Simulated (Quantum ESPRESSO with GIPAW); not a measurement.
## Solid-state NMR of BaTiO3 by GIPAW

Aim: the magnetic shielding of every site in BaTiO3.

Main program and level: Quantum ESPRESSO with GIPAW 8.0dev (patched build); DFT, PBEsol, plane-wave PAW (pslibrary 1.0.0 recipes), scalar-relativistic, GIPAW; a patched development version of the program.

### 1. Set-up

Symmetry: P4mm, No. 99, tetragonal system. Conventional cell: a = 4.000 Å, b = 4.000 Å, c = 4.018 Å, α = 90.00°, β = 90.00°, γ = 90.00°. Nearest to Ba lie 12 O at 2.79 to 2.88 Å. Ti has 6 O at 1.85 to 2.17 Å nearest. O has 2 Ti at 2.00 Å and 4 Ba at 2.79 to 2.88 Å nearest. Nearest to O lie 2 Ti at 1.85 to 2.17 Å and 4 Ba at 2.83 Å. Farther neighbours and most contacts between anions are not listed.

As a file:

```cif
data_structure
_symmetry_space_group_name_H-M 'P4mm'
_symmetry_Int_Tables_number 99
_cell_length_a 3.9998
_cell_length_b 3.9998
_cell_length_c 4.0180
_cell_angle_alpha 90.000
_cell_angle_beta 90.000
_cell_angle_gamma 90.000
_cell_volume 64.28
loop_
_atom_site_label
_atom_site_type_symbol
_atom_site_symmetry_multiplicity
_atom_site_Wyckoff_symbol
_atom_site_fract_x
_atom_site_fract_y
_atom_site_fract_z
_atom_site_occupancy
Ba1 Ba 1 a 0.00000 0.00000 0.00044 1
Ti1 Ti 1 b 0.50000 0.50000 0.48593 1
O1 O 2 c 0.00000 0.50000 0.51554 1
O2 O 1 b 0.50000 0.50000 0.02554 1
```

The cell is an entry of the Crystallography Open Database; it need not be the form that is stable at ambient conditions.

This structure had its atoms relaxed beforehand (DFT, PBEsol, plane-wave PAW (pslibrary 1.0.0 recipes), Quantum ESPRESSO with GIPAW), starting from the database entry, since shieldings follow bond lengths closely.

### 2. The SCF step

The shielding is a linear response of the occupied states, which this run provides. It is converged far beyond what an energy needs, since the response uses the wavefunctions themselves. No empty states are asked for: the response is solved without them. The mesh has a spacing of 0.23 Å⁻¹ at most. The PAW files were made with ld1.x from the pslibrary 1.0.0 recipes, with GIPAW reconstruction switched on.

Contents of scf.in:

```
&control
  calculation = 'scf'
  prefix = 'x'
  outdir = './tmp/'
  pseudo_dir = './'
/
&system
  ibrav = 0
  nat = 5
  ntyp = 3
  ecutwfc = 60
  ecutrho = 580
  nbnd = 20
/
&electrons
  conv_thr = 1.0d-10
  mixing_beta = 0.7
  electron_maxstep = 100
/
ATOMIC_SPECIES
  Ba 137.327 Ba.pbesol-spn-kjpaw_psl.1.0.0-gipaw.UPF
  Ti 47.867 Ti.pbesol-spn-kjpaw_psl.1.0.0-gipaw.UPF
  O 15.999 O.pbesol-n-kjpaw_psl.1.0.0-gipaw.UPF
CELL_PARAMETERS angstrom
  3.99980000 0.00000000 0.00000000
  0.00000000 3.99980000 0.00000000
  0.00000000 0.00000000 4.01800000
ATOMIC_POSITIONS crystal
  Ba 0.00000000 0.00000000 0.00043940
  Ti 0.50000000 0.50000000 0.48593488
  O 0.00000000 0.50000000 0.51554327
  O 0.50000000 0.00000000 0.51554327
  O 0.50000000 0.50000000 0.02553919
K_POINTS automatic
  7 7 7 0 0 0
```

Launch:

```console
mpirun -np 4 pw.x -nk 4 -in scf.in > scf.out
```

Log:

```text
[...]
as large as its charge; the limit is 4.5
     Functions over the limit replaced by smooth ones with the moment of the charge, as mend_augmentation asks: 4
     This moves results (see INPUT_PW). Waves and levels in the save fit builds from 8.0dev_s219 on
     using ibrav=0 with symmetry is DISCOURAGED, use correct ibrav instead

     bravais-lattice index     =            0
     lattice parameter (alat)  =       7.5585  a.u.
     unit-cell volume          =     433.7935 (a.u.)^3
     number of atoms/cell      =            5
     number of atomic types    =            3
     number of electrons       =        40.00
     number of Kohn-Sham states=           20
     kinetic-energy cutoff     =      60.0000  Ry
     charge density cutoff     =     580.0000  Ry
     scf convergence threshold =      1.0E-10
     mixing beta               =       0.7000
     number of iterations used =            8  plain     mixing
     Exchange-correlation= SLA-PW-PSX-PSC
                           (   1   4  10   8   0   0   0)
[...]
Ba               10.00   137.32700     Ba( 1.00)
     Ti               12.00    47.86700     Ti( 1.00)
     O                 6.00    15.99900     O ( 1.00)

      8 Sym. Ops. (no inversion) found
[...]
number of k points=    40
[...]
Dense  grid:   102107 G-vectors     FFT dimensions: (  60,  60,  60)

     Smooth grid:    27257 G-vectors     FFT dimensions: (  40,  40,  40)

     Check: negative core charge=   -0.000002

     Initial potential from superposition of free atoms

     starting charge      39.9830, renormalised to      40.0000
     Starting wfcs are   27 randomized atomic wfcs

     Self-consistent Calculation

     iteration #  1     ecut=    60.00 Ry     beta= 0.70
     Davidson diagonalization with overlap
     ethr =  1.00E-02,  avg # of iterations =  1.0

     total energy              =    -734.21174564 Ry
     estimated scf accuracy    <       2.25467633 Ry

     iteration #  2     ecut=    60.00 Ry     beta= 0.70
     Davidson diagonalization with overlap
     c_bands:  1 eigenvalues not converged
     c_bands:  1 eigenvalues not converged
     c_bands: 1 eigenvalues not converged on the other pools
     ethr =  5.64E-03,  avg # of iterations = 13.9

     total energy              =    -732.40373519 Ry
     estimated scf accuracy    <      22.85979005 Ry

     iteration #  3     ecut=    60.00 Ry     beta= 0.70
     Davidson diagonalization with overlap
     ethr =  5.64E-03,  avg # of iterations =  9.9

     total energy              =    -735.48516296 Ry
     estimated scf accuracy    <       0.60008299 Ry

[...]
c_bands:  1 eigenvalues not converged
     c_bands:  1 eigenvalues not converged
     c_bands:  2 eigenvalues not converged
     c_bands: 5 eigenvalues not converged on the other pools
[...]
total energy              =    -735.72052762 Ry
[...]
iteration # 56     ecut=    60.00 Ry     beta= 0.70
     Davidson diagonalization with overlap
     ethr =  7.21E-13,  avg # of iterations =  7.8

     total energy              =    -735.72052762 Ry
     estimated scf accuracy    <          1.6E-10 Ry

     iteration # 57     ecut=    60.00 Ry     beta= 0.70
     Davidson diagonalization with overlap
     ethr =  4.12E-13,  avg # of iterations =  4.5

     End of self-consistent calculation
     [one-electron energies left out]

!    total energy              =    -735.72052762 Ry
     total all-electron energy =    -18421.413712 Ry
     estimated scf accuracy    <          5.8E-11 Ry

     The total energy is the sum of the following terms:
     one-electron contribution =     -68.46838610 Ry
     hartree contribution      =      60.06959923 Ry
     xc contribution           =     -60.81459675 Ry
     ewald contribution        =    -206.79471452 Ry
     one-center paw contrib.   =    -459.71242949 Ry

     convergence has been achieved in  57 iterations
[...]
JOB DONE.
```

Run time: 2.1 min. Hardware: 4 MPI ranks of Arm Neoverse V1, shared host; peak memory 0.82 GiB; 8.6 min of CPU time.

It converged in 57 cycles to an estimated accuracy of 6e-11 Ry, on 40 irreducible k-points.

### 3. GIPAW: job nmr

The job finds the current that a weak uniform field induces (applied as a long wave, q_gipaw) and the field that this current makes at each nucleus. On atoms with p or d valence electrons much of the paramagnetic part arises close to the nucleus, where the PAW partial waves rebuild the true states. pawproj makes the reconstruction use the PAW data sets' own projectors.

Contents of nmr.in:

```
&inputgipaw
  job = 'nmr'
  prefix = 'x'
  tmp_dir = './tmp/'
  restart_mode = 'from_scratch'
  verbosity = 'low'
  q_gipaw = 0.01
  spline_ps = .true.
  conv_threshold = 1.0d-11
  use_nmr_macroscopic_shape = .false.
  pawproj(1) = .true.
  pawproj(2) = .true.
  pawproj(3) = .true.
/
```

Launch:

```console
mpirun -np 4 gipaw.x -in nmr.in > nmr.out
```

Log:

```text
[banner, memory and clock lines left out]
[a note of our patched build left out]

     Parallelizing q-star over 1 images

     IMPORTANT: XC functional enforced from input :
     Exchange-correlation= PBESOL
                           (   1   4  10   8   0   0   0)
     Any further DFT definition will be discarded
     Please, verify this is what you really want

     In Ba.pbesol-spn-kjpaw_psl.1.0.0-gipaw.UPF the largest augmentation function (projectors 4 and 5, L = 2) is 20.3 times
     as large as its charge; the limit is 4.5
     Functions over the limit replaced by smooth ones with the moment of the charge, as in the saved run: 4

     Check: negative core charge=   -0.000002
[...]
projs nearly linearly dependent: l=0  n1,n2= 1, 2  s=  0.99040722
[...]
alpha_pv=    112.2810 eV

     spline_ps is .false., expect some extrapolation errors

     q-space interpolation up to    72.00 Rydberg

     GIPAW job: nmr
     NMR macroscopic correction: no
[...]
Computing the magnetic susceptibility     isolve=0    ethr=  0.1000E-10
     Starting from scratch
     k-point #    1 of    40      pool #  1    cpu time:       1.8
[...]
End of magnetic susceptibility calculation

     f-sum rule (1st term):
           -40.6306          0.0000          0.0000
             0.0000        -40.6306          0.0000
             0.0000          0.0000        -40.6102

     f-sum rule (2nd term):
            -1.0386          0.0000          0.0000
             0.0000         -1.0386          0.0000
             0.0000          0.0000         -1.0639

     f-sum rule (should be   -41.6672):
           -41.6692          0.0000          0.0000
             0.0000        -41.6692          0.0000
             0.0000          0.0000        -41.6741

[... susceptibilities left out ...]
     Contributions to the NMR chemical shifts: -------------------------------

     Macroscopic shape contribution in ppm:                    0.00
             0.0000          0.0000          0.0000
             0.0000          0.0000          0.0000
             0.0000          0.0000          0.0000

     Core contribution in ppm:

     Atom  1  Ba  pos: (  0.000000  0.000000  0.000441)  core sigma:        6128.20
     Atom  2  Ti  pos: (  0.500000  0.500000  0.488146)  core sigma:        1408.31
     Atom  3  O   pos: (  0.000000  0.500000  0.517889)  core sigma:         270.50
     Atom  4  O   pos: (  0.500000  0.000000  0.517889)  core sigma:         270.50
     Atom  5  O   pos: (  0.500000  0.500000  0.025655)  core sigma:         270.50

     Bare contribution in ppm:

     Atom  1  Ba  pos: (  0.000000  0.000000  0.000441)  bare sigma:          96.97
[...]
Atom  2  Ti  pos: (  0.500000  0.500000  0.488146)  bare sigma:        -270.99
[...]
Atom  3  O   pos: (  0.000000  0.500000  0.517889)  bare sigma:        -105.11
[...]
Atom  4  O   pos: (  0.500000  0.000000  0.517889)  bare sigma:        -105.11
[...]
Atom  5  O   pos: (  0.500000  0.500000  0.025655)  bare sigma:        -115.51
[...]
Diamagnetic contribution in ppm:

     Atom  1  Ba  pos: (  0.000000  0.000000  0.000441)  dia sigma:         -38.47
[...]
Atom  2  Ti  pos: (  0.500000  0.500000  0.488146)  dia sigma:          14.00
[...]
Atom  3  O   pos: (  0.000000  0.500000  0.517889)  dia sigma:          17.34
[...]
Atom  4  O   pos: (  0.500000  0.000000  0.517889)  dia sigma:          17.34
[...]
Atom  5  O   pos: (  0.500000  0.500000  0.025655)  dia sigma:          17.33
[...]
Paramagnetic contribution in ppm:

     Atom  1  Ba  pos: (  0.000000  0.000000  0.000441)  para sigma:       -3824.22
[...]
Atom  2  Ti  pos: (  0.500000  0.500000  0.488146)  para sigma:        -721.39
[...]
Atom  3  O   pos: (  0.000000  0.500000  0.517889)  para sigma:        -273.87
[...]
Atom  4  O   pos: (  0.500000  0.000000  0.517889)  para sigma:        -273.87
[...]
Atom  5  O   pos: (  0.500000  0.500000  0.025655)  para sigma:        -296.05
[...]
Paramagnetic US occ-occ contribution in ppm:

     Atom  1  Ba  pos: (  0.000000  0.000000  0.000441)  para_oo sigma:          -5.53
[...]
Atom  2  Ti  pos: (  0.500000  0.500000  0.488146)  para_oo sigma:          -6.74
[...]
Atom  3  O   pos: (  0.000000  0.500000  0.517889)  para_oo sigma:           2.57
[...]
Atom  4  O   pos: (  0.500000  0.000000  0.517889)  para_oo sigma:           2.57
[...]
Atom  5  O   pos: (  0.500000  0.500000  0.025655)  para_oo sigma:           2.42
[...]
Paramagnetic US L_R Q_R contribution in ppm:

     Atom  1  Ba  pos: (  0.000000  0.000000  0.000441)  para_lq sigma:        2421.43
[...]
Atom  2  Ti  pos: (  0.500000  0.500000  0.488146)  para_lq sigma:        -798.44
[...]
Atom  3  O   pos: (  0.000000  0.500000  0.517889)  para_lq sigma:        -249.81
[...]
Atom  4  O   pos: (  0.500000  0.000000  0.517889)  para_lq sigma:        -249.81
[...]
Atom  5  O   pos: (  0.500000  0.500000  0.025655)  para_lq sigma:        -252.14
[...]
Total NMR chemical shifts in ppm: ---------------------------------------
     (adopting the Simpson convention for anisotropy and asymmetry)-----------

     Atom  1  Ba  pos: (  0.000000  0.000000  0.000441)  Total sigma:        4778.38
          4770.4223          0.0000          0.0000
             0.0000       4770.4223         -0.0000
            -0.0000         -0.0000       4794.3058

     Ba      1    anisotropy:     23.88    eta:    0.0000
[...]
Atom  2  Ti  pos: (  0.500000  0.500000  0.488146)  Total sigma:        -375.25
          -396.0041         -0.0000         -0.0000
            -0.0000       -396.0041         -0.0000
            -0.0000         -0.0000       -333.7500

     Ti      2    anisotropy:     62.25    eta:    0.0000
[...]
Atom  3  O   pos: (  0.000000  0.500000  0.517889)  Total sigma:        -338.37
           -43.9094         -0.0000          0.0000
             0.0000       -454.5669         -0.0000
             0.0000         -0.0000       -516.6279

     O       3    anisotropy:    441.69    eta:    0.2108
[...]
Atom  4  O   pos: (  0.500000  0.000000  0.517889)  Total sigma:        -338.37
[... its tensor is left out ...]
     Atom  5  O   pos: (  0.500000  0.500000  0.025655)  Total sigma:        -373.46
          -555.5597          0.0000         -0.0000
            -0.0000       -555.5597         -0.0000
            -0.0000         -0.0000         -9.2600

     O       5    anisotropy:    546.30    eta:    0.0000
[...]
```

Run time: 9.6 min. Hardware: 4 MPI ranks; peak memory 0.56 GiB.

The f-sum rule is met to 0.0069 of 41.7 (0.02 %). Converged shieldings require that this miss be small, but a small miss does not prove them. This build smooths some augmentation functions of the files as it reads them, which, it says, moves results; by how much was not measured here.

From the symmetric part of each tensor, with principal values σ11 ≤ σ22 ≤ σ33: σ_iso is their mean, the span is σ33 − σ11 and the skew 3(σ_iso − σ22)/span. (gipaw.x prints an anisotropy in another convention.)

```csv
site,atom no.,atoms in cell,σ_iso (ppm),span (ppm),skew
Ba,1,1,4778,24,1.00
Ti,2,1,-375,62,1.00
O(1),3,2,-338.4,472.7,0.74
O(2),5,1,-373.5,546.3,1.00
```

The macroscopic shape term is switched off. For a spherical sample the valence susceptibility of this run would add about 5 ppm to every site, a rough estimate, since the susceptibility converges slowly and lacks part of the PAW terms. Differences within the crystal don't depend on it, but shieldings of different compounds can't be compared to better than a few ppm without it.

An axis of order three or more runs through Ba, Ti and O(2), so two principal values coincide and the skew is ±1. In this run the largest span is that of O(2) (site symmetry 4mm), with principal values -555.6, -555.6 and -9.3 ppm.

How the isotropic values are made up (ppm). The core part is that of the free atom's core; bare is the current of the smooth valence states; the last two are what the PAW spheres add to the diamagnetic and the paramagnetic current:

```csv
site,core,bare,"reconstruction, dia","reconstruction, para"
Ba,6128.2,97.0,-38.5,-1408.3
Ti,1408.3,-271.0,14.0,-1526.6
O(1),270.5,-105.1,17.3,-521.1
O(2),270.5,-115.5,17.3,-545.8
```

17O, 47Ti and 137Ba also have a quadrupolar coupling here. It is not given: on PAW files the efg job of this gipaw.x leaves out the augmentation charge of neighbouring atoms and can miss by tens of per cent.

### 4. Sites, surroundings and shifts

Covalently bonded atoms count as neighbours within 1.18 times the sum of their radii. Otherwise a cation's neighbours lie within 1.2 times its shortest bond (1.3 for large cations, each anion's radius taken off where they differ), and an anion's are the cations that count it.

```csv
site,atom no.,atoms in cell,surroundings,bonds (Å),σ_iso (ppm)
Ba,1,1,BaO12,2.79 to 2.88,4778
Ti,2,1,TiO6,1.85 to 2.17,-375
O(1),3,2,bound to Ti2Ba4,2.00 to 2.88,-338.4
O(2),5,1,bound to Ti2Ba4,1.85 to 2.83,-373.5
```

The 2 O sites spread over 35.1 ppm in shielding, from O(2) (least shielded) to O(1).

### 5. What came out

```json
{"17O shielding without shape term": "-373.5, -338.4 ppm", "47Ti shielding without shape term": "-375 ppm", "137Ba shielding without shape term": "4778 ppm"}
```

In words: 17O has 2 sites, in the ratio 1:2: O(2) (bound to Ti2Ba4) at a shielding of -373.5 and O(1) (bound to Ti2Ba4) at a shielding of -338.4 ppm, shape term left out. A shift needs a reference, δ = σ_ref − σ, fixed on measured compounds; for 17O of this kind at this level too few were at hand, or they scattered too widely about a line, so none is given. No sound run at another cutoff or mesh is at hand, so convergence rests on the f-sum rule and on experience with these files. Spin-orbit coupling is missing, which matters for Ba. The scalar-relativistic files are used with non-relativistic response operators, which weighs most on the heavy atoms' own shieldings. This build of gipaw.x prints that it is not audited and that its numbers are no references by themselves. It also reports spline_ps as false although the input sets it; why was not traced. pw.x warned of eigenvalues not converged in some cycles of 3 ground-state runs, which then met the threshold.

[Banner, clock, file and message-heading lines were taken out of the pw.x and gipaw.x logs.]

[Logs are printed without paths, hosts, clocks, repeated set-up lines and the standing remarks that a program may print on its own settings, such as how far it seeks lower states.]

[Hosts, paths, dates, database ids (printed as entryN), source tags and the programs' standing remarks are cut or masked in the printed files.]

[Where no reference line passes its bar on scatter, no shift is given, so a measured shift of this compound may stand uncompared.]
